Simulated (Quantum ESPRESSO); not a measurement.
# GaAs (F-43m): functionals and potentials for phonons, part 5 of 6

How much do the vibrations of GaAs (F-43m) move from one level of theory to another?

Quantum ESPRESSO 7.5; DFT LDA, scalar-relativistic, plane waves, PseudoDojo norm-conserving pseudopotentials.

So far, highest optical zone-centre mode (no LO-TO term) (cm⁻¹): step 7 (modes with the sum rule) 269; step 12 (PBE PseudoDojo norm-conserving, cell volume +8.0 %, cutoff 84 Ry) 253; step 18 (PBE D3(BJ) GBRV ultrasoft, cell volume +4.3 %, cutoff 45 Ry) 264.

### 22. Linear response at Γ, Wu-Cohen GGA, GBRV ultrasoft

Level of this step: DFT Wu-Cohen GGA, scalar-relativistic, plane waves, GBRV ultrasoft pseudopotentials (Quantum ESPRESSO).

It starts from a fresh copy of the ground state of step 21.

Contents of ph.in:

```
phonons
&inputph
   prefix = 'x'
   outdir = './tmp'
   fildyn = 'g.dyn'
   tr2_ph = 1.0d-18
   epsil = .true.
/
0.000000000000 0.000000000000 0.000000000000
```

On the command line:

```bash
$ OMP_NUM_THREADS=1 mpirun -n 4 ph.x -nk 4 -in ph.in > ph.out
```

The program printed:

```text
[banners, grids, parts of the stress and lines that vanish by symmetry left out]
[banner, memory and clock lines left out]
Program PHONON v.7.5

[...]
Exchange-correlation= WC
                           (   1   4  11   4   0   0   0)
[...]
kinetic-energy cut-off    =      45.0000  Ry
     charge density cut-off    =     270.0000  Ry
     convergence threshold     =      1.0E-18
[...]
Exchange-correlation= WC
                           (   1   4  11   4   0   0   0)
[...]
q = (   0.0000000   0.0000000   0.0000000 )
     25 Sym.Ops. (with q -> -q+G )
     G cutoff =  784.3699  (  23049 G-vectors)     FFT grid: ( 40, 40, 40)
     G cutoff =  522.9133  (  12387 G-vectors)  smooth grid: ( 36, 36, 36)
     number of k points=    29
[...]
Mode symmetry, T_d (-43m)  point group:
[...]
Dielectric constant
[...]
End of electric fields calculation
          Dielectric constant in cartesian axis
[...]
Ey  (        0.00000        2.18977       -0.00000 )
      Ez  (       -0.00000       -0.00000        2.18977 )
           atom    2  As    Mean Z*:       -2.54419
      Ex  (       -2.54419        0.00000        0.00000 )
      Ey  (       -0.00000       -2.54419        0.00000 )
      Ez  (        0.00000        0.00000       -2.54419 )
          Effective charges Sum: Mean:       -0.35442
[...]
Effective charges (d Force / dE) in cartesian axis with asr applied:
           atom    1  Ga    Mean Z*:        2.36698
[...]
atom    2  As    Mean Z*:       -2.36698
[...]
q = (    0.000000000   0.000000000   0.000000000 )
[...]
freq (    1) =       0.047889 [THz] =       1.597405 [cm-1]
     freq (    2) =       0.047889 [THz] =       1.597405 [cm-1]
     freq (    3) =       0.047889 [THz] =       1.597405 [cm-1]
     freq (    4) =       7.896269 [THz] =     263.391196 [cm-1]
     freq (    5) =       7.896269 [THz] =     263.391196 [cm-1]
     freq (    6) =       7.896269 [THz] =     263.391196 [cm-1]
[...]
Mode symmetry, T_d (-43m)  point group:
     freq (   1-   3) =          1.6  [cm-1]   --> T_2  G_15 P_4   I+R
     freq (   4-   6) =        263.4  [cm-1]   --> T_2  G_15 P_4   I+R
```

It took 2.8 min on 4 MPI ranks of Arm Neoverse V1, shared host; 11 min of CPU time.

Numbers from this step:

* miss of the charge sum rule: 0.3544 e
* largest acoustic frequency at the zone centre before the sum rule: 1.6 cm⁻¹
* highest optical zone-centre mode (no LO-TO term): 263.4 cm⁻¹
* lowest optical zone-centre mode: 263.4 cm⁻¹
* mean high-frequency dielectric constant: 61.55
* largest Born charge in size (third of the trace): 2.544 e

Born charge (rows field, columns displacement), before the sum rule (e), principal values of the symmetric part by kind of site:

| atom | atoms with these values | low | middle | high | mean |
| --- | --- | --- | --- | --- | --- |
| Ga1 | 1 | 2.19 | 2.19 | 2.19 | 2.19 |
| As2 | 1 | -2.54 | -2.54 | -2.54 | -2.54 |

In full for Ga1:

```
2.19 0.00 0.00
0.00 2.19 0.00
0.00 0.00 2.19
```

The acoustic modes at Γ come out as far as 1.6 cm⁻¹ from zero, where they should vanish, a small numerical error; the Born charges miss their sum rule by 0.35 e, too much: mesh or cutoff is short for the field response.

### 23. Zone-centre analysis, Wu-Cohen GGA, GBRV ultrasoft

Contents of dynmat.in:

```
&input
   fildyn = 'g.dyn'
   asr = 'simple'
   fileig = 'dynmat.eig'
   lperm = .true.
/
```

On the command line:

```bash
$ dynmat.x -in dynmat.in > dynmat.out
```

The program printed:

```text
[banners, grids, parts of the stress and lines that vanish by symmetry left out]
[banner, memory and clock lines left out]
Program DYNMAT v.7.5

     Reading Dynamical Matrix from file g.dyn
     ...Force constants read
     ...epsilon and Z* read
     A direction for q was not specified:TO-LO splitting will be absent

     Polarizability (A^3 units)
     multiply by 0.047204 for Clausius-Mossotti correction
       219.257944    0.000000   -0.000000
        -0.000000  219.257944    0.000000
[...]
IR activities are in (D/A)^2/amu units

# mode   [cm-1]    [THz]      IR
    1     -0.00   -0.0000    0.0000
    2     -0.00   -0.0000    0.0000
    3      0.00    0.0000    0.0000
    4    263.39    7.8961    3.5791
    5    263.39    7.8961    3.5791
    6    263.39    7.8961    3.5791

Electronic dielectric permittivity tensor (relative, adimensional)
[...]
... with zone-center polar mode contributions
[...]
0.000000   63.972899    0.000000
        -0.000000    0.000000   63.972899
```

Wall time 0.45 s (1 thread).

Read from the output:

* mean static dielectric constant: 63.97

Unit eigenvectors of the mass-weighted matrix after the sum rule; no LO-TO term. Modes at Γ, with each element's share of the kinetic energy:

| mode | frequency (cm⁻¹) | symmetry | Ga % | As % |
| --- | --- | --- | --- | --- |
| 1 | 0.0 | acoustic | 48 | 52 |
| 2 | 0.0 | acoustic | 48 | 52 |
| 3 | 0.0 | acoustic | 48 | 52 |
| 4 | 263.4 | T2 | 52 | 48 |
| 5 | 263.4 | T2 | 52 | 48 |
| 6 | 263.4 | T2 | 52 | 48 |

With Wu-Cohen GGA and GBRV ultrasoft the highest optical mode lies at 263 cm⁻¹, -2.2 % from the first level, in a cell 3.6 % larger.

### 24. A frozen mode, Wu-Cohen GGA, GBRV ultrasoft

The atoms are moved along one mode, by 0.015 Å at most in any Cartesian component, and the restoring forces give its frequency without the response code: a check of the response kernel of this functional.

Contents of frozen.in:

```
&control
   calculation = 'scf'
   prefix = 'x'
   outdir = './tmp'
   pseudo_dir = './pseudo'
   tprnfor = .true.
/
&system
   ibrav = 2
   celldm(1) = 10.70923508
   nat = 2
   ntyp = 2
   ecutwfc = 45.0
   ecutrho = 270.0
   input_dft = 'wc'
   occupations = 'fixed'
   nbnd = 14
/
&electrons
   conv_thr = 1.0d-11
   mixing_beta = 0.7
   electron_maxstep = 100
/
ATOMIC_SPECIES
 Ga     69.7230  Ga.upf
 As     74.9216  As.upf
ATOMIC_POSITIONS crystal
 Ga    -0.002646864   0.002646864   0.002646864
 As     0.252463269   0.247536731   0.247536731
K_POINTS automatic
 8 8 8 0 0 0
```

On the command line:

```bash
$ OMP_NUM_THREADS=1 mpirun -n 4 pw.x -nk 4 -in frozen.in > frozen.out
```

The program printed:

```text
[banners, grids, parts of the stress and lines that vanish by symmetry left out]
[banner, memory and clock lines left out]
Program PWSCF v.7.5

[...]
Exchange-correlation= WC
                           (   1   4  11   4   0   0   0)
[...]
kinetic-energy cutoff     =      45.0000  Ry
     charge density cutoff     =     270.0000  Ry
     scf convergence threshold =      1.0E-11
[...]
Exchange-correlation= WC
                           (   1   4  11   4   0   0   0)
[...]
4 Sym. Ops. (no inversion) found
[...]
number of k points=    95
[...]
End of self-consistent calculation
[...]
highest occupied, lowest unoccupied level (ev):     7.1368    7.3836
!    total energy              =    -455.29677283 Ry
[...]
convergence has been achieved in  15 iterations
[...]
atom    1 type  1   force =     0.00000000   -0.01036954    0.00000000
     atom    2 type  2   force =     0.00000000    0.01036954    0.00000000
     Total force =     0.014665     Total SCF correction =     0.000000

     XML data file, charge density, pseudopotentials, collected wavefunctions
```

It took 20 s on 4 MPI ranks.

Read from the output:

```
gap on the k-mesh              : 0.2468 eV
frequency from the forces      : 263.3 cm⁻¹
frequency from linear response : 263.4 cm⁻¹
```

The forces give 263.3 cm⁻¹ against 263.4 cm⁻¹ from linear response after the sum rule.

### 25. Relaxing the cell and atoms, vdW-DF-cx, GBRV ultrasoft

The potential files stay those of the level before; they were made for another functional, which input_dft overrides.

This step: DFT vdW-DF-cx, scalar-relativistic, plane waves, GBRV ultrasoft pseudopotentials (Quantum ESPRESSO 7.5).

Contents of relax.in:

```
&control
   calculation = 'vc-relax'
   prefix = 'x'
   outdir = './tmp'
   pseudo_dir = './pseudo'
   tprnfor = .true.
   tstress = .true.
   forc_conv_thr = 2.0d-05
   etot_conv_thr = 1.0d-07
   nstep = 40
/
&system
   ibrav = 2
   celldm(1) = 10.58355718
   nat = 2
   ntyp = 2
   ecutwfc = 54
   ecutrho = 324.0
   input_dft = 'vdw-df-cx'
   occupations = 'fixed'
   nbnd = 14
/
&electrons
   conv_thr = 1.0d-11
   mixing_beta = 0.7
   electron_maxstep = 100
/
&ions
/
&cell
   press_conv_thr = 0.2
/
ATOMIC_SPECIES
 Ga     69.7230  Ga.upf
 As     74.9216  As.upf
ATOMIC_POSITIONS crystal
 Ga     0.000000000   0.000000000   0.000000000
 As     0.250000000   0.250000000   0.250000000
K_POINTS automatic
 8 8 8 0 0 0
```

On the command line:

```bash
$ OMP_NUM_THREADS=1 mpirun -n 4 pw.x -nk 4 -in relax.in > relax.out
```

The program printed:

```text
[banners, grids, parts of the stress and lines that vanish by symmetry left out]
[banner, memory and clock lines left out]
Program PWSCF v.7.5

[...]
Exchange-correlation= VDW-DF-CX
                           (   1   4  27   0   1   0   0)
[...]
kinetic-energy cutoff     =      54.0000  Ry
     charge density cutoff     =     324.0000  Ry
     scf convergence threshold =      1.0E-11
[...]
energy convergence thresh.=      1.0E-07
     force convergence thresh. =      2.0E-05
     press convergence thresh. =      2.0E-01
     Exchange-correlation= VDW-DF-CX
                           (   1   4  27   0   1   0   0)
[...]
24 Sym. Ops. (no inversion) found
[...]
number of k points=    29
[...]
End of self-consistent calculation
[...]
highest occupied, lowest unoccupied level (ev):     7.5585    8.1395
[...]
charge density cutoff     =     324.0000  Ry
     scf convergence threshold =      1.0E-13
[...]
press convergence thresh. =      2.0E-01
     Exchange-correlation= VDW-DF-CX
                           (   1   4  27   0   1   0   0)
[...]
24 Sym. Ops. (no inversion) found
[...]
number of k points=    29
[...]
c_bands:  1 eigenvalues not converged
[...]
End of self-consistent calculation
[...]
highest occupied, lowest unoccupied level (ev):     7.0441    7.3231
!    total energy              =    -454.69873783 Ry
[...]
convergence has been achieved in  18 iterations
[...]
atom    1 type  1   force =     0.00000000    0.00000000   -0.00000000
     atom    2 type  2   force =     0.00000000   -0.00000000    0.00000000
     Total force =     0.000000     Total SCF correction =     0.000000
[...]
total   stress  (Ry/bohr**3)                   (kbar)     P=        0.21
[...]
XML data file, charge density, pseudopotentials, collected wavefunctions
```

Wall time 70 s (4 MPI ranks).

Step by step:

| step | energy less that of the first step (eV) | largest force (eV/Å) | pressure (GPa) | volume (Å³) |
| --- | --- | --- | --- | --- |
| 1 | 0.0000 | 0.0000 | 3.01 | 43.92 |
| 2 | -0.0101 | 0.0000 | 1.79 | 44.59 |
| 3 | -0.0156 | 0.0000 | 0.56 | 45.35 |
| 4 | -0.0162 | 0.0000 | 0.02 | 45.70 |
| 5 | -0.0162 | 0.0000 | 0.00 | 45.71 |
| 6 | -0.0172 | 0.0000 | 0.02 | 45.71 |

| conventional cell, symmetrised | before | after | change |
| --- | --- | --- | --- |
| a (Å) | 5.601 | 5.676 | +1.3 % |
| b (Å) | 5.601 | 5.676 | +1.3 % |
| c (Å) | 5.601 | 5.676 | +1.3 % |
| volume (Å³/atom) | 21.96 | 22.86 | +4.1 % |

The relaxed structure:

```xyz
2
Lattice="-2.8379 0.0000 2.8379 0.0000 2.8379 2.8379 -2.8379 2.8379 0.0000" Properties=species:S:1:pos:R:3 pbc="T T T"
Ga    0.0000    0.0000    0.0000
As   -1.4190    1.4190    1.4190
```

Read from the output:

| Item | Value |
| --- | --- |
| volume per atom | 22.86 Å³ |
| pressure | 0.021 GPa |
| gap on the k-mesh | 0.2790 eV |

The volume changes by +4.1 % from the cell with which this run began.

### 26. Ground state, vdW-DF-cx, GBRV ultrasoft

Contents of scf.in:

```
&control
   calculation = 'scf'
   prefix = 'x'
   outdir = './tmp'
   pseudo_dir = './pseudo'
   tprnfor = .true.
   tstress = .true.
/
&system
   ibrav = 2
   celldm(1) = 10.72572981
   nat = 2
   ntyp = 2
   ecutwfc = 45.0
   ecutrho = 270.0
   input_dft = 'vdw-df-cx'
   occupations = 'fixed'
   nbnd = 14
/
&electrons
   conv_thr = 1.0d-12
   mixing_beta = 0.7
   electron_maxstep = 100
/
ATOMIC_SPECIES
 Ga     69.7230  Ga.upf
 As     74.9216  As.upf
ATOMIC_POSITIONS crystal
 Ga     0.000000000   0.000000000   0.000000000
 As     0.250000000   0.250000000   0.250000000
K_POINTS automatic
 8 8 8 0 0 0
```

On the command line:

```bash
$ OMP_NUM_THREADS=1 mpirun -n 4 pw.x -nk 4 -in scf.in > scf.out
```

The program printed:

```text
[banners, grids, parts of the stress and lines that vanish by symmetry left out]
[banner, memory and clock lines left out]
Program PWSCF v.7.5

[...]
Exchange-correlation= VDW-DF-CX
                           (   1   4  27   0   1   0   0)
[...]
kinetic-energy cutoff     =      45.0000  Ry
     charge density cutoff     =     270.0000  Ry
     scf convergence threshold =      1.0E-12
[...]
Exchange-correlation= VDW-DF-CX
                           (   1   4  27   0   1   0   0)
[...]
24 Sym. Ops. (no inversion) found
[...]
number of k points=    29
[...]
End of self-consistent calculation
[...]
highest occupied, lowest unoccupied level (ev):     7.0448    7.3232
!    total energy              =    -454.69738046 Ry
[...]
convergence has been achieved in  17 iterations
[...]
atom    1 type  1   force =     0.00000000    0.00000000    0.00000000
     atom    2 type  2   force =     0.00000000   -0.00000000    0.00000000
     Total force =     0.000000     Total SCF correction =     0.000000
[...]
total   stress  (Ry/bohr**3)                   (kbar)     P=       -3.75
[...]
XML data file, charge density, pseudopotentials, collected wavefunctions
```

It took 26 s on 4 MPI ranks; 1.8 min of CPU time.

This step gave:

```
pressure          : -0.375 GPa
gap on the k-mesh : 0.2784 eV
```

### 27. Zone-centre response, vdW-DF-cx, GBRV ultrasoft

It starts from a fresh copy of the ground state of step 26.

ph.in is that of step 22.

On the command line:

```bash
$ OMP_NUM_THREADS=1 mpirun -n 4 ph.x -nk 4 -in ph.in > ph.out
```

The program printed:

```text
[banners, grids, parts of the stress and lines that vanish by symmetry left out]
[banner, memory and clock lines left out]
Program PHONON v.7.5

[...]
Exchange-correlation= VDW-DF-CX
                           (   1   4  27   0   1   0   0)
[...]
kinetic-energy cut-off    =      45.0000  Ry
     charge density cut-off    =     270.0000  Ry
     convergence threshold     =      1.0E-18
[...]
Exchange-correlation= VDW-DF-CX
                           (   1   4  27   0   1   0   0)
[...]
q = (   0.0000000   0.0000000   0.0000000 )
     25 Sym.Ops. (with q -> -q+G )
     G cutoff =  786.7880  (  23049 G-vectors)     FFT grid: ( 40, 40, 40)
     G cutoff =  524.5253  (  12627 G-vectors)  smooth grid: ( 36, 36, 36)
     number of k points=    29
[...]
Mode symmetry, T_d (-43m)  point group:
[...]
Dielectric constant
[...]
End of electric fields calculation
          Dielectric constant in cartesian axis
[...]
Ey  (        0.00000        2.28756        0.00000 )
      Ez  (       -0.00000        0.00000        2.28756 )
           atom    2  As    Mean Z*:       -2.67365
      Ex  (       -2.67365        0.00000        0.00000 )
      Ey  (        0.00000       -2.67365        0.00000 )
      Ez  (        0.00000        0.00000       -2.67365 )
          Effective charges Sum: Mean:       -0.38609
[...]
Effective charges (d Force / dE) in cartesian axis with asr applied:
           atom    1  Ga    Mean Z*:        2.48061
[...]
atom    2  As    Mean Z*:       -2.48061
[...]
q = (    0.000000000   0.000000000   0.000000000 )
[...]
freq (    1) =       1.346442 [THz] =      44.912477 [cm-1]
     freq (    2) =       1.346442 [THz] =      44.912477 [cm-1]
     freq (    3) =       1.346442 [THz] =      44.912477 [cm-1]
     freq (    4) =       7.987373 [THz] =     266.430085 [cm-1]
     freq (    5) =       7.987373 [THz] =     266.430085 [cm-1]
     freq (    6) =       7.987373 [THz] =     266.430085 [cm-1]
[...]
Mode symmetry, T_d (-43m)  point group:
     freq (   1-   3) =         44.9  [cm-1]   --> T_2  G_15 P_4   I+R
     freq (   4-   6) =        266.4  [cm-1]   --> T_2  G_15 P_4   I+R
```

It took 3.8 min on 4 MPI ranks; 15 min of CPU time.

Numbers from this step:

```yaml
miss_of_the_charge_sum_rule: 0.3861 e
largest_acoustic_frequency_at_the_zone_centre_before_the_sum_rule: 44.91 cm⁻¹
highest_optical_zone_centre_mode_no_lo_to_term: 266.4 cm⁻¹
lowest_optical_zone_centre_mode: 266.4 cm⁻¹
mean_high_frequency_dielectric_constant: 94.04
largest_born_charge_in_size_third_of_the_trace: 2.674 e
```

Born charge (rows field, columns displacement), before the sum rule (e), principal values of the symmetric part by kind of site:

| atom | atoms with these values | low | middle | high | mean |
| --- | --- | --- | --- | --- | --- |
| Ga1 | 1 | 2.29 | 2.29 | 2.29 | 2.29 |
| As2 | 1 | -2.67 | -2.67 | -2.67 | -2.67 |

In full for Ga1:

```
2.29 0.00 0.00
0.00 2.29 0.00
0.00 0.00 2.29
```

The acoustic modes at Γ come out as far as 44.9 cm⁻¹ from zero, where they should vanish, a sizeable error of basis and grid or of the response kernel of this functional; the Born charges miss their sum rule by 0.39 e, too much: mesh or cutoff is short for the field response.

### 28. Modes with the sum rule, vdW-DF-cx, GBRV ultrasoft

dynmat.in is that of step 23.

On the command line:

```bash
$ dynmat.x -in dynmat.in > dynmat.out
```

The program printed:

```text
[banners, grids, parts of the stress and lines that vanish by symmetry left out]
[banner, memory and clock lines left out]
Program DYNMAT v.7.5

     Reading Dynamical Matrix from file g.dyn
     ...Force constants read
     ...epsilon and Z* read
     A direction for q was not specified:TO-LO splitting will be absent

     Polarizability (A^3 units)
     multiply by 0.031238 for Clausius-Mossotti correction
       338.428454    0.000000    0.000000
         0.000000  338.428454   -0.000000
[...]
IR activities are in (D/A)^2/amu units

# mode   [cm-1]    [THz]      IR
    1     -0.00   -0.0000    0.0000
    2     -0.00   -0.0000    0.0000
    3     -0.00   -0.0000    0.0000
    4    262.35    7.8652    3.9310
    5    262.35    7.8652    3.9310
    6    262.35    7.8652    3.9310

Electronic dielectric permittivity tensor (relative, adimensional)
[...]
... with zone-center polar mode contributions
[...]
0.000000   96.701136    0.000000
         0.000000    0.000000   96.701136
```

Elapsed: 0.45 s, on 1 thread.

This step gave:

```
highest optical zone-centre mode (no LO-TO term) : 262.4 cm⁻¹
lowest optical zone-centre mode                  : 262.4 cm⁻¹
mean static dielectric constant                  : 96.70
```

Unit eigenvectors of the mass-weighted matrix after the sum rule; no LO-TO term. Modes at Γ, with each element's share of the kinetic energy:

| mode | frequency (cm⁻¹) | symmetry | Ga % | As % |
| --- | --- | --- | --- | --- |
| 1 | 0.0 | acoustic | 48 | 52 |
| 2 | 0.0 | acoustic | 48 | 52 |
| 3 | 0.0 | acoustic | 48 | 52 |
| 4 | 262.4 | T2 | 52 | 48 |
| 5 | 262.4 | T2 | 52 | 48 |
| 6 | 262.4 | T2 | 52 | 48 |

With vdW-DF-cx and GBRV ultrasoft the highest optical mode lies at 262 cm⁻¹, -2.6 % from the first level, in a cell 4.1 % larger.

### 29. A frozen mode, vdW-DF-cx, GBRV ultrasoft

The atoms are moved along one mode, by 0.015 Å at most in any Cartesian component, and the restoring forces give its frequency without the response code: a check of the response kernel of this functional.

Edit frozen.in of step 24 so:

```diff
@@ -9,3 +9,3 @@
    ibrav = 2
-   celldm(1) = 10.70923508
+   celldm(1) = 10.72572981
    nat = 2
@@ -14,3 +14,3 @@
    ecutrho = 270.0
-   input_dft = 'wc'
+   input_dft = 'vdw-df-cx'
    occupations = 'fixed'
@@ -27,4 +27,4 @@
 ATOMIC_POSITIONS crystal
- Ga    -0.002646864   0.002646864   0.002646864
- As     0.252463269   0.247536731   0.247536731
+ Ga    -0.002642794   0.002642794  -0.002642794
+ As     0.252459481   0.247540519   0.252459481
 K_POINTS automatic
```

On the command line:

```bash
$ OMP_NUM_THREADS=1 mpirun -n 4 pw.x -nk 4 -in frozen.in > frozen.out
```

The program printed:

```text
[banners, grids, parts of the stress and lines that vanish by symmetry left out]
[banner, memory and clock lines left out]
Program PWSCF v.7.5

[...]
Exchange-correlation= VDW-DF-CX
                           (   1   4  27   0   1   0   0)
[...]
kinetic-energy cutoff     =      45.0000  Ry
     charge density cutoff     =     270.0000  Ry
     scf convergence threshold =      1.0E-11
[...]
Exchange-correlation= VDW-DF-CX
                           (   1   4  27   0   1   0   0)
[...]
4 Sym. Ops. (no inversion) found
[...]
number of k points=    95
[...]
End of self-consistent calculation
[...]
highest occupied, lowest unoccupied level (ev):     7.1304    7.3234
!    total energy              =    -454.69709571 Ry
[...]
convergence has been achieved in  17 iterations
[...]
atom    1 type  1   force =    -0.01040127    0.00000000   -0.00000000
     atom    2 type  2   force =     0.01040127   -0.00000000    0.00000000
     Total force =     0.014710     Total SCF correction =     0.000000

     XML data file, charge density, pseudopotentials, collected wavefunctions
```

Run time: 38 s. Hardware: 4 MPI ranks; 2.5 min of CPU time.

This step gave:

```
gap on the k-mesh              : 0.1930 eV
frequency from the forces      : 263.7 cm⁻¹
frequency from linear response : 262.4 cm⁻¹
```

The forces give 263.7 cm⁻¹ against 262.4 cm⁻¹ from linear response after the sum rule and 266.4 cm⁻¹ before it.

(Part 5 of 6 ends here.)

[Host names and launcher messages were left out of these logs when they were recorded.]

[Logs are printed without paths, hosts, clocks, repeated set-up lines and the standing remarks that a program may print on its own settings, such as how far it seeks lower states.]

[Hosts, paths, dates, database ids (printed as entryN), source tags and the programs' standing remarks are cut or masked in the printed files.]
